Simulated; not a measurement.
**ZrSeS (model structure): converging an optical spectrum**

Aim: the cheapest settings that give the static response of ZrSeS (model structure) within 1 % of the best run.

Calculated with an electronic-structure code; DFT, PBE, plane-wave PAW, default files, scalar-relativistic, independent-particle optical response without local fields.

This is a report of a sequence of runs, with most program output left out.

### Step 1. Set-up

The cell holds 3 atoms: 1 Zr, 1 Se and 1 S. Its edges and angles: a = 3.611 Å, b = 3.611 Å, c = 29.845 Å, α = 90.0°, β = 90.0°, γ = 120.0°. All Ti replaced by Zr in a single layer of TiSeS. Vacuum lies along c. The height across the vacuum is the one that the program set for its solve, not the one typed.

### Step 2. Relaxation

The structure was built or cut out here, so it is relaxed before any spectrum is computed.

Input file input.yaml:

```yaml
crystal:
  lattice:
    - [3.61058387, 0.0, 0.0]
    - [-1.80529194, 3.12685736, 0.0]
    - [0.0, 0.0, 18.92030911]
  atoms:
    - { symbol: Zr, position: [0.0, 0.0, 0.49288607] }
    - { symbol: Se, position: [0.66666667, 0.33333333, 0.57988003] }
    - { symbol: S, position: [0.33333333, 0.66666667, 0.42011997] }
  periodic: [true, true, false]
kpoints:
  mp_grid: { grid: [7, 7, 1] }
scf:
  occupations: { method: fermi_dirac, width: 0.05 }
hamiltonian:
  xc: pbe
  pseudopotentials: { kind: paw }
output:
  forces: true
  stress: true
relax:
  f_tol: 0.02
  max_steps: 50
  cell: {}
```

On the command line:

```bash
dft run input.yaml --threads 4 --pin off --max-ram 8192MiB --backend cpu --events-out ev --progress --plain --runs-dir out
```

The job ended after 8.5 s (4 threads of Arm Neoverse V2, shared host; peak memory 0.6 GiB; 31 s of CPU time).

The relaxation ends with a largest force component of 0.0048 eV/Å.

### Step 3. Ground state and bands

The self-consistent density comes first; it also tells whether there is a gap, which decides the occupations and the need for a Drude term.

Input file input.yaml:

```yaml
crystal:
  lattice:
    - [3.7438409158, 3.0e-09, 0.0]
    - [-1.8719204605, 3.2422613393, 0.0]
    - [0.0, 0.0, 29.8454194373]
  atoms:
    - { symbol: Zr, position: [0.0, 0.0, 0.3126678195] }
    - { symbol: Se, position: [0.6666666667, 0.3333333333, 0.3675145192] }
    - { symbol: S, position: [0.3333333333, 0.6666666667, 0.2662230542] }
  periodic: [true, true, false]
kpoints:
  mp_grid: { grid: [7, 7, 1] }
  band_path:
    path:
      - [0.0, 0.0, 0.0]
      - [0.5, 0.0, 0.0]
      - [0.33333333, 0.33333333, 0.0]
      - [0.0, 0.0, 0.0]
    npoints: 16
scf:
  occupations: { method: fermi_dirac, width: 0.05 }
  n_extra_bands: 7
hamiltonian:
  xc: pbe
  pseudopotentials: { kind: paw }
output:
  forces: true
  stress: true
  populations: true
  write_bands: true
```

Elapsed: 5.5 s, on 4 threads; peak memory 0.71 GiB; 21 s of CPU time.

There is a gap, 0.74 eV on the path, so no carriers' term is needed.

### Step 4. Spectrum

With the density converged, the vertical transitions are summed over the zone.

input.yaml, the sections that differ from step 3:

```yaml
kpoints:
  mp_grid: { grid: [7, 7, 1] }
scf:
  occupations: { method: fixed }
output:
  optics:
    e_range: [0, 15]
    de: 0.05
    sigma: 0.15
    nscf_kmesh: { grid: [18, 18, 1] }
    bands: { spectra_wanted_up_to: 15 }
# crystal, hamiltonian: as in step 3
```

Wall time 67 s (4 threads); peak memory 1.5 GiB; 4.3 min of CPU time.

Table of absorbance of the free sheet, E ∥ x or y by photon energy; read off at these points:

| photon energy (eV) | absorbance of the free sheet, E ∥ x or y (%) |
| --- | --- |
| 0.750 | 0 |
| 1.000 | 0.0208 |
| 1.250 | 1.60 |
| 1.500 | 4.05 |
| 1.750 | 10.5 |
| 1.950 | 17.2 |
| 2.000 | 16.7 |
| 2.250 | 9.12 |
| 2.500 | 5.29 |
| 2.750 | 3.56 |
| 3.000 | 2.71 |
| 3.250 | 2.83 |
| 3.500 | 4.11 |
| 3.750 | 6.73 |
| 4.000 | 8.79 |
| 4.250 | 6.98 |
| 4.500 | 10.1 |
| 4.750 | 14.8 |
| 5.000 | 14.2 |
| 5.250 | 16.9 |
| 5.350 | 17.5 |
| 5.500 | 16.4 |
| 5.750 | 14.6 |
| 6.000 | 14.2 |
| 6.250 | 10.9 |
| 6.500 | 7.80 |
| 6.750 | 6.57 |
| 7.000 | 6.17 |
| 7.250 | 8.46 |
| 7.500 | 8.03 |
| 7.750 | 7.37 |
| 8.000 | 7.86 |
| 8.250 | 6.20 |
| 8.500 | 9.35 |
| 8.650 | 11.6 |
| 8.750 | 11.2 |
| 9.000 | 9.20 |
| 9.250 | 8.30 |
| 9.500 | 8.40 |
| 9.750 | 9.81 |
| 9.800 | 9.88 |
| 10.000 | 8.74 |
| 10.250 | 8.21 |
| 10.500 | 7.55 |
| 10.750 | 7.00 |
| 11.000 | 7.45 |
| 11.250 | 8.02 |
| 11.500 | 8.47 |
| 11.750 | 8.60 |
| 12.000 | 7.61 |
| 12.250 | 10.1 |
| 12.500 | 8.23 |
| 12.750 | 8.32 |
| 13.000 | 8.45 |
| 13.250 | 6.72 |
| 13.500 | 5.60 |
| 13.750 | 5.31 |
| 14.000 | 4.92 |
| 14.250 | 5.54 |
| 14.500 | 5.78 |
| 14.750 | 5.06 |
| 15.000 | 4.36 |

The most distinct maxima of the absorbance of the free sheet, E ∥ x or y lie at 1.95, 4.00, 5.35, 8.65 and 12.25 eV, the highest at 5.35 eV. 

### Step 5. K-mesh of the sum at mesh points

A plain sum over mesh points converges slowly, because sharp features of the joint density of states are sampled at few places.

input.yaml: that of step 4 with these lines changed.

```diff
@@ -22,3 +22,4 @@
     sigma: 0.15
-    nscf_kmesh: { grid: [18, 18, 1] }
+    nscf_kmesh: { grid: [7, 7, 1] }
+    kdotp_interpolation: "off"
     bands: { spectra_wanted_up_to: 15 }
```

The other runs of the series differ from it in this setting alone.

| k-mesh of the sum at mesh points | static polarisability along x (Å) | against the last (%) | curve against the last (%) | time | memory (GiB) |
| --- | --- | --- | --- | --- | --- |
| 7×7×1 | 7.928 | +22.56 | 36.2 | 11 s | 0.91 |
| 9×9×1 | 7.087 | +9.56 | 25.2 | 16 s | 0.93 |
| 12×12×1 | 6.637 | +2.61 | 15.2 | 23 s | 1 |
| 17×17×1 | 6.487 | +0.28 | 7.7 | 38 s | 1.2 |
| 22×22×1 | 6.47 | +0.03 | 4.1 | 57 s | 1.6 |
| 30×30×1 | 6.468 | +0.00 | 0.0 | 98 s | 2.3 |

The curve's departure is the area between Im ε of a run and of the last, over the area under the last, as far as both reach. Times are for 4 threads of Arm Neoverse V2, shared host.

The absorbance of the free sheet has structure finer than the step of the table below, so its rows give means over 0.5 eV, whole bins alone (the curve runs from 0 to 15 eV). Peaks (eV: height): 7×7×1 1.85: 26.4, 4.80: 18.6, 5.40: 21.3, 5.95: 17.6, 8.60: 13.8, 9.65: 12.0, 12.20: 10.8; 17×17×1 2.10: 15.1, 2.80: 5.34, 3.95: 9.04, 5.40: 18.3, 7.35: 8.96, 8.70: 12.0, 12.25: 9.88; 30×30×1 1.95: 17.2, 4.00: 8.79, 5.35: 17.5, 7.35: 8.73, 8.70: 11.7, 12.25: 10.2.

The runs together. Table of absorbance of the free sheet by photon energy; means over each step:

| photon energy (eV) | 7×7×1 (%) | 17×17×1 (%) | 30×30×1 (%) |
| --- | --- | --- | --- |
| 0.5 | 0 | 0 | 0 |
| 1.0 | 1.69 | 0.340 | 0.257 |
| 1.5 | 6.52 | 4.81 | 4.65 |
| 2.0 | 15.3 | 14.2 | 14.0 |
| 2.5 | 2.02 | 4.87 | 5.65 |
| 3.0 | 4.32 | 3.07 | 2.80 |
| 3.5 | 4.31 | 4.38 | 4.35 |
| 4.0 | 7.91 | 8.10 | 8.08 |
| 4.5 | 10.2 | 10.4 | 10.4 |
| 5.0 | 14.8 | 14.9 | 14.9 |
| 5.5 | 15.3 | 16.1 | 16.1 |
| 6.0 | 14.2 | 13.7 | 13.6 |
| 6.5 | 8.26 | 8.10 | 8.17 |
| 7.0 | 6.57 | 6.78 | 6.70 |
| 7.5 | 8.69 | 8.06 | 8.05 |
| 8.0 | 6.01 | 7.35 | 7.35 |
| 8.5 | 10.6 | 9.10 | 9.12 |
| 9.0 | 8.44 | 9.34 | 9.41 |
| 9.5 | 9.31 | 8.82 | 8.63 |
| 10.0 | 8.50 | 8.87 | 8.97 |
| 10.5 | 7.08 | 7.57 | 7.57 |
| 11.0 | 8.38 | 7.48 | 7.46 |
| 11.5 | 7.91 | 8.41 | 8.42 |
| 12.0 | 8.66 | 8.45 | 8.41 |
| 12.5 | 8.02 | 8.69 | 8.69 |
| 13.0 | 8.21 | 8.18 | 8.13 |
| 13.5 | 5.85 | 5.70 | 5.73 |
| 14.0 | 5.66 | 5.08 | 5.12 |
| 14.5 | 5.51 | 5.63 | 5.66 |

From 17×17×1 on, the result stays within 1 % of the last run, at 39 % of its time. The whole curve is within 5 % from 22×22×1 on.

### Step 6. K-mesh with k·p interpolation

Interpolation inside the mesh's cells should converge on much coarser meshes.

input.yaml: that of step 5 with these lines changed.

```diff
@@ -22,4 +22,3 @@
     sigma: 0.15
-    nscf_kmesh: { grid: [7, 7, 1] }
-    kdotp_interpolation: "off"
+    nscf_kmesh: { grid: [6, 6, 1] }
     bands: { spectra_wanted_up_to: 15 }
```

The other runs of the series differ from it in this setting alone.

| k-mesh with k·p interpolation | static polarisability along x (Å) | against the last (%) | main peak (eV) | curve against the last (%) | time | memory (GiB) |
| --- | --- | --- | --- | --- | --- | --- |
| 6×6×1 | 6.466 | -0.02 | 5.36 | 0.1 | 17 s | 1.2 |
| 9×9×1 | 6.467 | -0.02 | 5.36 | 0.1 | 30 s | 1.3 |
| 12×12×1 | 6.467 | -0.01 | 5.36 | 0.1 | 39 s | 1.3 |
| 18×18×1 | 6.468 | -0.00 | 5.36 | 0.1 | 67 s | 1.5 |
| 24×24×1 | 6.468 | +0.00 | 5.36 | 0.0 | 1.7 min | 2.1 |

Times are for 4 threads of Arm Neoverse V2, shared host.

The absorbance of the free sheet has structure finer than the step of the table below, so its rows give means over 0.5 eV, whole bins alone (the curve runs from 0 to 15 eV). Peaks (eV: height): 6×6×1 1.95: 17.2, 4.00: 8.78, 5.35: 17.5, 7.35: 8.73, 8.65: 11.6, 12.25: 10.1; 12×12×1 1.95: 17.2, 4.00: 8.78, 5.35: 17.5, 7.35: 8.72, 8.65: 11.6, 12.25: 10.1; 24×24×1 1.95: 17.2, 4.00: 8.78, 5.35: 17.5, 7.35: 8.73, 8.65: 11.6, 12.25: 10.1.

The runs together. Table of absorbance of the free sheet by photon energy; means over each step:

| photon energy (eV) | 6×6×1 (%) | 12×12×1 (%) | 24×24×1 (%) |
| --- | --- | --- | --- |
| 0.5 | 0 | 0 | 0 |
| 1.0 | 0.258 | 0.257 | 0.257 |
| 1.5 | 4.64 | 4.65 | 4.65 |
| 2.0 | 14.0 | 14.0 | 14.0 |
| 2.5 | 5.65 | 5.63 | 5.64 |
| 3.0 | 2.89 | 2.87 | 2.88 |
| 3.5 | 4.32 | 4.32 | 4.32 |
| 4.0 | 8.08 | 8.08 | 8.08 |
| 4.5 | 10.4 | 10.4 | 10.4 |
| 5.0 | 14.9 | 14.9 | 14.9 |
| 5.5 | 16.1 | 16.1 | 16.1 |
| 6.0 | 13.6 | 13.6 | 13.6 |
| 6.5 | 8.17 | 8.17 | 8.17 |
| 7.0 | 6.70 | 6.71 | 6.71 |
| 7.5 | 8.06 | 8.05 | 8.05 |
| 8.0 | 7.35 | 7.34 | 7.35 |
| 8.5 | 9.11 | 9.12 | 9.11 |
| 9.0 | 9.41 | 9.41 | 9.41 |
| 9.5 | 8.65 | 8.65 | 8.65 |
| 10.0 | 8.95 | 8.95 | 8.95 |
| 10.5 | 7.59 | 7.59 | 7.59 |
| 11.0 | 7.46 | 7.46 | 7.46 |
| 11.5 | 8.43 | 8.43 | 8.43 |
| 12.0 | 8.40 | 8.40 | 8.40 |
| 12.5 | 8.69 | 8.69 | 8.69 |
| 13.0 | 8.11 | 8.12 | 8.12 |
| 13.5 | 5.74 | 5.74 | 5.75 |
| 14.0 | 5.12 | 5.12 | 5.12 |
| 14.5 | 5.66 | 5.66 | 5.66 |

Even the cheapest run, 6×6×1, lies within 1 % of the last. The whole curve is within 5 % from 6×6×1 on.

### Step 7. Number of bands

Each empty band adds transitions at higher energy and a little to the static response.

input.yaml: that of step 6 with these lines changed.

```diff
@@ -22,3 +22,3 @@
     sigma: 0.15
-    nscf_kmesh: { grid: [6, 6, 1] }
-    bands: { spectra_wanted_up_to: 15 }
+    nscf_kmesh: { grid: [18, 18, 1] }
+    bands: { spectra_wanted_up_to: 6 }
```

The other runs of the series differ from it in this setting alone.

| number of bands | polarisability from the summed bands alone (angstrom) | against the last (%) | main peak (eV) | time | memory (GiB) |
| --- | --- | --- | --- | --- | --- |
| 29 bands | 6.246 | -3.36 | 5.36 | 34 s | 1.1 |
| 47 bands | 6.429 | -0.51 | 5.36 | 46 s | 1.3 |
| 79 bands | 6.452 | -0.16 | 5.36 | 67 s | 1.5 |
| 163 bands | 6.46 | -0.04 | 5.36 | 2.5 min | 2.1 |
| 307 bands | 6.463 | +0.00 | 5.36 | 7.5 min | 3.9 |

Times are for 4 threads of Arm Neoverse V2, shared host.

The runs together. Table of absorbance of the free sheet, 29 bands = 79 bands = 307 bands by photon energy; read off at these points:

photon energy (eV), absorbance of the free sheet, 29 bands = 79 bands = 307 bands (%) and a bar:
```
    0.750        0.0 
    1.000        0.0 
    1.250        1.6 ###
    1.500        4.0 #######
    1.750       10.5 ##################
    1.950       17.2 #############################
    2.000       16.7 #############################
    2.250        9.1 ################
    2.500        5.3 #########
    2.750        3.6 ######
    3.000        2.7 #####
    3.250        2.8 #####
    3.500        4.1 #######
    3.750        6.7 ############
    4.000        8.8 ###############
    4.250        7.0 ############
    4.500       10.1 #################
    4.750       14.8 #########################
    5.000       14.1 ########################
    5.250       16.9 #############################
    5.350       17.5 ##############################
    5.500       16.4 ############################
    5.750       14.6 #########################
    6.000       14.2 ########################
```

From 47 bands on, the result stays within 1 % of the last run, at 10 % of its time. With the program's estimate for the higher bands added, the runs give 6.467 to 6.468, so the estimate removes most of this error.

### Step 8. Basis size

The basis has to describe filled and empty states alike.

input.yaml: that of step 7 with these lines changed.

```diff
@@ -17,2 +17,4 @@
   pseudopotentials: { kind: paw }
+basis:
+  ecutwfc: 230.0
 output:
@@ -23,2 +25,2 @@
     nscf_kmesh: { grid: [18, 18, 1] }
-    bands: { spectra_wanted_up_to: 6 }
+    bands: { spectra_wanted_up_to: 15 }
```

The other runs of the series differ from it in this setting alone.

| basis size | static polarisability along x (Å) | against the last (%) | main peak (eV) | curve against the last (%) | time | memory (GiB) |
| --- | --- | --- | --- | --- | --- | --- |
| 230 eV | 6.481 | +0.22 | 5.35 | 2.1 | 31 s | 1.1 |
| 290 eV | 6.483 | +0.24 | 5.35 | 0.6 | 40 s | 1.3 |
| 360 eV | 6.471 | +0.05 | 5.36 | 0.1 | 52 s | 1.4 |
| 420 eV | 6.468 | +0.01 | 5.36 | 0.1 | 67 s | 1.5 |
| 520 eV | 6.467 | -0.00 | 5.36 | 0.1 | 90 s | 1.7 |
| 670 eV | 6.467 | +0.00 | 5.36 | 0.0 | 2.1 min | 2.3 |

Times are for 4 threads of Arm Neoverse V2, shared host.

Even the cheapest run, 230 eV, lies within 1 % of the last. The whole curve is within 5 % from 230 eV on.

### Step 9. K-mesh of the static perturbation run

This series holds local fields and the functional's kernel, unlike the sums above. Perturbation theory needs no empty bands, but the field response converges with the mesh more slowly than the energy.

input.yaml, the sections that differ from step 8:

```yaml
kpoints:
  mp_grid: { grid: [5, 5, 1] }
dielectric:
  field_mesh: kpoints
# crystal, scf, hamiltonian: as in step 8
# basis: removed
# output: removed
```

The other runs of the series differ from it in this setting alone.

| k-mesh of the static perturbation run | static polarisability along x (Å) | against the last (%) | time | memory (GiB) |
| --- | --- | --- | --- | --- |
| 5×5×1 | 5.067 | -15.88 | 11 s | 0.83 |
| 6×6×1 | 5.378 | -10.72 | 15 s | 0.93 |
| 9×9×1 | 5.865 | -2.62 | 28 s | 1.2 |
| 12×12×1 | 6.023 | +0.00 | 44 s | 1.7 |

Times are for 4 threads of Arm Neoverse V2, shared host.

The last two runs still differ by 2.6 %, so the k-mesh of the static perturbation run isn't converged to 1 % within this series.

### Step 10. What came out

| Quantity | Value |
| --- | --- |
| k-mesh of the sum at mesh points | 17×17×1 (6.487 Å, 38 s) |
| k-mesh with k·p interpolation | 6×6×1 (6.466 Å, 17 s) |
| number of bands | 47 bands (6.429 angstrom, 46 s) |
| basis size | 230 eV (6.481 Å, 31 s) |
| k-mesh of the static perturbation run | not converged (6.023 Å, 44 s) |

What this shows: Settings that hold the static response within 1 %: k-mesh of the sum at mesh points: 17×17×1; number of bands (summed bands alone): 47 bands; basis size: 230 eV; k-mesh with k·p interpolation: 6×6×1. Not converged here: k-mesh of the static perturbation run. The static response is most sensitive to the k-mesh of the sum at mesh points, where the cheapest run is off by 22.6 %. For the whole curve within 5 %: k-mesh of the sum at mesh points: 22×22×1; k-mesh with k·p interpolation: 6×6×1; basis size: 230 eV. Converging each setting alone doesn't prove that they hold together. Convergence concerns the numerics only. In the base spectrum excitons and phonon-assisted transitions are missing, and so are local fields; PBE gaps are as a rule too small, which pulls the onset down and the polarisability up. In the base run ε includes the program's bounded estimate of what the bands above those summed add. In the base run the cell is 29.8 Å high, and the in-plane polarisability is (ε − 1) times that height over 4π; a run in another cell uses its own height.

[Logs are printed without paths, hosts, clocks, repeated set-up lines and the standing remarks that a program may print on its own settings, such as how far it seeks lower states.]

[Hosts, paths, dates, database ids (printed as entryN), source tags and the programs' standing remarks are cut or masked in the printed files.]
